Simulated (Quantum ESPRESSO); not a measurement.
# CsBr (Pm-3m): from the cell to the phonon bands, part 4 of 5

How does CsBr (Pm-3m) vibrate, and is this structure a minimum?

Quantum ESPRESSO 7.5; DFT PBE, scalar-relativistic, plane waves, PseudoDojo norm-conserving pseudopotentials.

So far, lowest frequency on the path (cm⁻¹): step 13 (the dispersion under another sum rule (asr no)) -2.82.

The database entry behind the starting cell differs from later determinations by our own check (0.1 to 0.3 % short, probably kX units), so it need not match the best structure at ambient conditions.

## Step 15: Linear response at Γ, volume × 0.97

The input, ph.in:

```
phonons
&INPUTPH
  prefix = 'x'
  outdir = './tmp'
  fildyn = 's.dyn'
  tr2_ph = 1.0d-18
  epsil  = .true.
/
0.000000000000 0.000000000000 0.000000000000
```

The run is started by

```sh
$ OMP_NUM_THREADS=1 mpirun -n 4 ph.x -nk 4 -in ph.in > ph.out
```

The program printed:

```text
[banners, grids, parts of the stress and lines that vanish by symmetry left out]
[banner, memory and clock lines left out]
Program PHONON v.7.5

     ./tmp/x.save/

     IMPORTANT: XC functional enforced from input :
     Exchange-correlation= PBE
                           (   1   4   3   4   0   0   0)
     Any further DFT definition will be discarded
     Please, verify this is what you really want

     G-vector sticks info

     Reading collected, re-writing distributed wavefunctions in ./tmp/

     Number and degeneracy of irreps per q-point
       N         xq(1)         xq(2)         xq(3)   N irreps
       1   0.000000000   0.000000000   0.000000000       2
        3   3

     Calculation of q =    0.0000000   0.0000000   0.0000000

     phonons

     bravais-lattice index     =            0
     lattice parameter (alat)  =       8.2066  a.u.
     unit-cell volume          =     552.6937 (a.u.)^3
     number of atoms/cell      =            2
     number of atomic types    =            2
     kinetic-energy cut-off    =      55.0000  Ry
     charge density cut-off    =     220.0000  Ry
     convergence threshold     =      1.0E-18
     beta                      =       0.7000
     number of iterations used =            4
     Exchange-correlation= PBE
                           (   1   4   3   4   0   0   0)

     celldm(1)=    8.20657  celldm(2)=    0.00000  celldm(3)=    0.00000
     celldm(4)=    0.00000  celldm(5)=    0.00000  celldm(6)=    0.00000

     crystal axes: (cart. coord. in units of alat)
               a(1) = (  1.0000  0.0000  0.0000 )
               a(2) = (  0.0000  1.0000  0.0000 )
               a(3) = (  0.0000  0.0000  1.0000 )

     reciprocal axes: (cart. coord. in units 2 pi/alat)
               b(1) = (  1.0000  0.0000  0.0000 )
               b(2) = (  0.0000  1.0000  0.0000 )
               b(3) = (  0.0000  0.0000  1.0000 )

     Atoms inside the unit cell:

     Cartesian axes

     site n.  atom      mass           positions (alat units)
        1  Cs    132.9055   tau(    1) = (    0.00000    0.00000    0.00000  )
        2  Br     79.9040   tau(    2) = (    0.50000    0.50000    0.50000  )

     Computing dynamical matrix for
                    q = (   0.0000000   0.0000000   0.0000000 )

     49 Sym.Ops. (with q -> -q+G )

     G cutoff =  375.3064  (  30551 G-vectors)     FFT grid: ( 40, 40, 40)
     number of k points=    35
                       cart. coord. in units 2pi/alat
        k(    1) = (   0.0000000   0.0000000   0.0000000), wk =   0.0039062
        k(    2) = (   0.0000000   0.0000000   0.1250000), wk =   0.0234375
        k(    3) = (   0.0000000   0.0000000   0.2500000), wk =   0.0234375
        [... further k-points left out ...]

     PseudoPot. # 1 for Cs read from file:
     ./pseudo/Cs.upf
     Pseudo is Norm-conserving + core correction, Zval =  9.0
     Using radial grid of 2414 points,  8 beta functions with:
                l(1) =   0
                l(2) =   0
                l(3) =   1
                l(4) =   1
                l(5) =   2
                l(6) =   2
                l(7) =   3
                l(8) =   3

     PseudoPot. # 2 for Br read from file:
     ./pseudo/Br.upf
     Pseudo is Norm-conserving + core correction, Zval =  7.0
     Using radial grid of 1098 points,  6 beta functions with:
                l(1) =   0
                l(2) =   0
                l(3) =   1
                l(4) =   1
                l(5) =   2
                l(6) =   2

     Mode symmetry, O_h (m-3m)  point group:

     Electric field:
     Dielectric constant
     Born effective charges as d Force / d E

     Atomic displacements:
     There are    2 irreducible representations

     Representation     1      3 modes -  To be done

     Representation     2      3 modes -  To be done

     Alpha used in Ewald sum =   2.2000

     Electric Fields Calculation

      iter #   1   av.it.:   5.8
      thresh= 1.000E-02 alpha_mix =  0.700 |ddv_scf|^2 =  2.043E-07

      iter #   2   av.it.:  12.2
      thresh= 4.519E-05 alpha_mix =  0.700 |ddv_scf|^2 =  1.929E-08

      iter #   3   av.it.:  11.8
      thresh= 1.389E-05 alpha_mix =  0.700 |ddv_scf|^2 =  1.605E-09

      iter #   4   av.it.:  11.3
      thresh= 4.006E-06 alpha_mix =  0.700 |ddv_scf|^2 =  8.735E-11

      iter #   5   av.it.:  11.7
      thresh= 9.346E-07 alpha_mix =  0.700 |ddv_scf|^2 =  9.843E-13

      iter #   6   av.it.:  11.6
      thresh= 9.921E-08 alpha_mix =  0.700 |ddv_scf|^2 =  1.248E-14

      iter #   7   av.it.:  11.2
      thresh= 1.117E-08 alpha_mix =  0.700 |ddv_scf|^2 =  7.482E-16

      iter #   8   av.it.:  11.8
      thresh= 2.735E-09 alpha_mix =  0.700 |ddv_scf|^2 =  4.267E-18

      iter #   9   av.it.:  11.9
      thresh= 2.066E-10 alpha_mix =  0.700 |ddv_scf|^2 =  4.970E-20

     End of electric fields calculation

          Dielectric constant in cartesian axis

          (       2.994476006       0.000000000       0.000000000 )
          (       0.000000000       2.994476006       0.000000000 )
          (       0.000000000       0.000000000       2.994476006 )

          Effective charges (d Force / dE) in cartesian axis without acoustic sum rule applied (asr)

           atom    1  Cs    Mean Z*:        1.32056
      Ex  (        1.32056        0.00000        0.00000 )
      Ey  (        0.00000        1.32056        0.00000 )
      Ez  (        0.00000        0.00000        1.32056 )
           atom    2  Br    Mean Z*:       -1.32202
      Ex  (       -1.32202        0.00000        0.00000 )
      Ey  (        0.00000       -1.32202        0.00000 )
      Ez  (        0.00000        0.00000       -1.32202 )

          Effective charges Sum: Mean:       -0.00146
             -0.00146        0.00000        0.00000
              0.00000       -0.00146        0.00000
              0.00000        0.00000       -0.00146

          Effective charges (d Force / dE) in cartesian axis with asr applied:
           atom    1  Cs    Mean Z*:        1.32129
      E*x (        1.32129        0.00000        0.00000 )
      E*y (        0.00000        1.32129        0.00000 )
      E*z (        0.00000        0.00000        1.32129 )
           atom    2  Br    Mean Z*:       -1.32129
      E*x (       -1.32129        0.00000        0.00000 )
      E*y (        0.00000       -1.32129        0.00000 )
      E*z (        0.00000        0.00000       -1.32129 )

     Representation #   1 modes #   1   2   3

     Self-consistent Calculation

      iter #   1   av.it.:   4.8
      thresh= 1.000E-02 alpha_mix =  0.700 |ddv_scf|^2 =  2.027E-07

      iter #   2   av.it.:  11.7
      thresh= 4.502E-05 alpha_mix =  0.700 |ddv_scf|^2 =  3.278E-08

      iter #   3   av.it.:  11.9
      thresh= 1.811E-05 alpha_mix =  0.700 |ddv_scf|^2 =  2.755E-10

      iter #   4   av.it.:  12.0
      thresh= 1.660E-06 alpha_mix =  0.700 |ddv_scf|^2 =  1.153E-11

      iter #   5   av.it.:  12.1
      thresh= 3.396E-07 alpha_mix =  0.700 |ddv_scf|^2 =  6.122E-13

[...]
End of self-consistent calculation

     Convergence has been achieved

     Representation #   2 modes #   4   5   6

     Self-consistent Calculation

[...]
iter #   3   av.it.:  11.8
      thresh= 1.790E-05 alpha_mix =  0.700 |ddv_scf|^2 =  3.731E-10

      iter #   4   av.it.:  11.7
      thresh= 1.932E-06 alpha_mix =  0.700 |ddv_scf|^2 =  1.206E-11

      iter #   5   av.it.:  12.1
      thresh= 3.473E-07 alpha_mix =  0.700 |ddv_scf|^2 =  5.011E-13

      iter #   6   av.it.:  11.2
      thresh= 7.079E-08 alpha_mix =  0.700 |ddv_scf|^2 =  2.612E-15

      iter #   7   av.it.:  11.6
      thresh= 5.111E-09 alpha_mix =  0.700 |ddv_scf|^2 =  1.641E-16

      iter #   8   av.it.:  11.8
      thresh= 1.281E-09 alpha_mix =  0.700 |ddv_scf|^2 =  1.387E-18

      iter #   9   av.it.:  11.7
      thresh= 1.178E-10 alpha_mix =  0.700 |ddv_scf|^2 =  2.167E-19

     End of self-consistent calculation

     Convergence has been achieved

     Number of q in the star =    1
     List of q in the star:
          1   0.000000000   0.000000000   0.000000000

          Dielectric constant in cartesian axis

          (       2.994476006       0.000000000       0.000000000 )
          (       0.000000000       2.994476006       0.000000000 )
          (       0.000000000       0.000000000       2.994476006 )

          Effective charges (d Force / dE) in cartesian axis without acoustic sum rule applied (asr)

           atom    1  Cs    Mean Z*:        1.32056
      Ex  (        1.32056        0.00000        0.00000 )
      Ey  (        0.00000        1.32056        0.00000 )
      Ez  (        0.00000        0.00000        1.32056 )
           atom    2  Br    Mean Z*:       -1.32202
      Ex  (       -1.32202        0.00000        0.00000 )
      Ey  (        0.00000       -1.32202        0.00000 )
      Ez  (        0.00000        0.00000       -1.32202 )

          Effective charges Sum: Mean:       -0.00146
             -0.00146        0.00000        0.00000
              0.00000       -0.00146        0.00000
              0.00000        0.00000       -0.00146

          Effective charges (d Force / dE) in cartesian axis with asr applied:
           atom    1  Cs    Mean Z*:        1.32129
      E*x (        1.32129        0.00000        0.00000 )
      E*y (        0.00000        1.32129        0.00000 )
      E*z (        0.00000        0.00000        1.32129 )
           atom    2  Br    Mean Z*:       -1.32129
      E*x (       -1.32129        0.00000        0.00000 )
      E*y (        0.00000       -1.32129        0.00000 )
      E*z (        0.00000        0.00000       -1.32129 )

     Diagonalizing the dynamical matrix

     q = (    0.000000000   0.000000000   0.000000000 )

 **************************************************************************
     freq (    1) =      -0.082438 [THz] =      -2.749842 [cm-1]
     freq (    2) =      -0.082438 [THz] =      -2.749842 [cm-1]
     freq (    3) =      -0.082438 [THz] =      -2.749842 [cm-1]
     freq (    4) =       1.832147 [THz] =      61.113854 [cm-1]
     freq (    5) =       1.832147 [THz] =      61.113854 [cm-1]
     freq (    6) =       1.832147 [THz] =      61.113854 [cm-1]
 **************************************************************************

     Mode symmetry, O_h (m-3m)  point group:

     freq (   1-   3) =         -2.7  [cm-1]   --> T_1u G_15  G_4- I
     freq (   4-   6) =         61.1  [cm-1]   --> T_1u G_15  G_4- I
```

The job ended after 92 s (4 MPI ranks of Arm Neoverse V2, shared host; 6.1 min of CPU time).

This step gave:

```
miss of the charge sum rule                                       : 0.001460 e
largest acoustic frequency at the zone centre before the sum rule : -2.75 cm⁻¹
highest optical zone-centre mode (no LO-TO term)                  : 61.11 cm⁻¹
lowest optical zone-centre mode                                   : 61.11 cm⁻¹
mean high-frequency dielectric constant                           : 2.994
largest Born charge in size (third of the trace)                  : 1.322 e
```

Born charge (rows field, columns displacement), before the sum rule (e), principal values of the symmetric part by kind of site:

| atom | atoms with these values | low | middle | high | mean |
| --- | --- | --- | --- | --- | --- |
| Cs1 | 1 | 1.32 | 1.32 | 1.32 | 1.32 |
| Br2 | 1 | -1.32 | -1.32 | -1.32 | -1.32 |

In full for Br2:

```
-1.32  0.00  0.00
 0.00 -1.32  0.00
 0.00  0.00 -1.32
```

High-frequency dielectric tensor:

```
2.99 0.00 0.00
0.00 2.99 0.00
0.00 0.00 2.99
```

The highest optical mode without the LO-TO term lies at 61.1 cm⁻¹.

## Step 16: Self-consistent run for the response, volume × 1.03

The input, scf.in:

```
&CONTROL
  calculation = 'scf'
  prefix      = 'x'
  outdir      = './tmp'
  pseudo_dir  = './pseudo'
  tprnfor     = .true.
  tstress     = .true.
/
&SYSTEM
  ibrav       = 0
  nat         = 2
  ntyp        = 2
  ecutwfc     = 55.0
  occupations = 'fixed'
  nbnd        = 10
/
&ELECTRONS
  conv_thr         = 1.0d-12
  mixing_beta      = 0.7
  electron_maxstep = 100
/
ATOMIC_SPECIES
 Cs    132.9055  Cs.upf
 Br     79.9040  Br.upf
CELL_PARAMETERS angstrom
     4.430483668    0.000000000    0.000000000
     0.000000000    4.430483668    0.000000000
     0.000000000    0.000000000    4.430483668
ATOMIC_POSITIONS crystal
 Cs     0.000000000   0.000000000   0.000000000
 Br     0.500000000   0.500000000   0.500000000
K_POINTS automatic
 8 8 8 0 0 0
```

The run is started by

```sh
$ OMP_NUM_THREADS=1 mpirun -n 4 pw.x -nk 4 -in scf.in > scf.out
```

The program printed:

```text
[banners, grids, parts of the stress and lines that vanish by symmetry left out]
[banner, memory and clock lines left out]
Program PWSCF v.7.5

[...]
kinetic-energy cutoff     =      55.0000  Ry
     charge density cutoff     =     220.0000  Ry
     scf convergence threshold =      1.0E-12
[...]
Exchange-correlation= PBE
                           (   1   4   3   4   0   0   0)
[...]
48 Sym. Ops., with inversion, found
[...]
number of k points=    35
[...]
End of self-consistent calculation
[...]
highest occupied, lowest unoccupied level (ev):     2.3562    6.5101
!    total energy              =     -78.47966154 Ry
[...]
convergence has been achieved in  11 iterations
[...]
atom    1 type  1   force =     0.00000000    0.00000000    0.00000000
     atom    2 type  2   force =     0.00000000    0.00000000    0.00000000
     Total force =     0.000000     Total SCF correction =     0.000000
[...]
total   stress  (Ry/bohr**3)                   (kbar)     P=       -3.35
[...]
XML data file, charge density, pseudopotentials, collected wavefunctions
```

Elapsed: 7.3 s, on 4 MPI ranks; 29 s of CPU time.

Read from the output:

| Property | Result |
| --- | --- |
| volume per atom | 43.48 Å³ |
| pressure | -0.335 GPa |
| gap on the k-mesh | 4.154 eV |

[end of part 4 of 5]

[Host names and launcher messages were left out of these logs when they were recorded.]

[Logs are printed without paths, hosts, clocks, repeated set-up lines and the standing remarks that a program may print on its own settings, such as how far it seeks lower states.]

[Hosts, paths, dates, database ids (printed as entryN), source tags and the programs' standing remarks are cut or masked in the printed files.]
